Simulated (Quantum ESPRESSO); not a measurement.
### Fixed-spin-moment curve of TiCo3

The structure is cubic, space group Pm-3m (No. 221). Conventional cell: a = 3.571 Å, b = 3.571 Å, c = 3.571 Å, α = 90.00°, β = 90.00°, γ = 90.00°. Nearest to Ti lie 12 Co at 2.53 Å. Nearest to Co lie 4 Ti at 2.53 Å and 8 Co at 2.53 Å. Farther neighbours are not listed.

```
CELL_PARAMETERS angstrom
3.57100 0.00000 0.00000
0.00000 3.57100 0.00000
0.00000 0.00000 3.57100
ATOMIC_POSITIONS crystal
Ti 0.00000 0.00000 0.00000
Co 0.00000 0.50000 0.50000
Co 0.50000 0.00000 0.50000
Co 0.50000 0.50000 0.00000
```

```
method                                              : PBE; plane waves with GBRV 1.5 PBE potentials, no spin-orbit coupling (and 1 further level or step)
program                                             : Quantum ESPRESSO 7.5
settings of one run                                 : GBRV 1.5 PBE, potential files Ti: ti_pbe_v1.4.uspp.F.UPF, Co: co_pbe_v1.2.uspp.F.UPF, cutoff 544.23 eV, 8×8×8 k-mesh, 44 bands, fermi-dirac occupations, smearing width 0.1 eV, collinear spin, SCF threshold 8.00e-9, starting moments 0 2 2 2 μB
cost                                                : 12 runs, 13 min in all on 2 MPI ranks of Arm Neoverse V2, shared host (the runs of this entry)
notes                                               : The run is spin-polarised, with a total moment of 2.54 μB a cell (absolute 3.83). All runs start parallel; opposed orders may lie lower.
moment of the free run                              : 2.54 μB a cell
energy at zero total moment                         : 40.3 meV a cell over the lowest
ΔE/ΔM² from the lowest point to 3.04 and to 2.17 μB : 344 and 54 meV/μB²
```

At zero total moment the site moments vanish, so the 40 meV a cell is the energy of forming them. The points show one minimum alone.

[Logs and program files are shortened in this print: banners, set-up blocks, solver, clock and traceback lines can be left out without a mark of their own.]

[Logs are printed without paths, hosts, clocks, repeated set-up lines and the standing remarks that a program may print on its own settings, such as how far it seeks lower states.]

[Hosts, paths, dates, database ids (printed as entryN), source tags and the programs' standing remarks are cut or masked in the printed files.]

[Where a cell is said to come from a database of computed structures, the database is the Materials Project.]
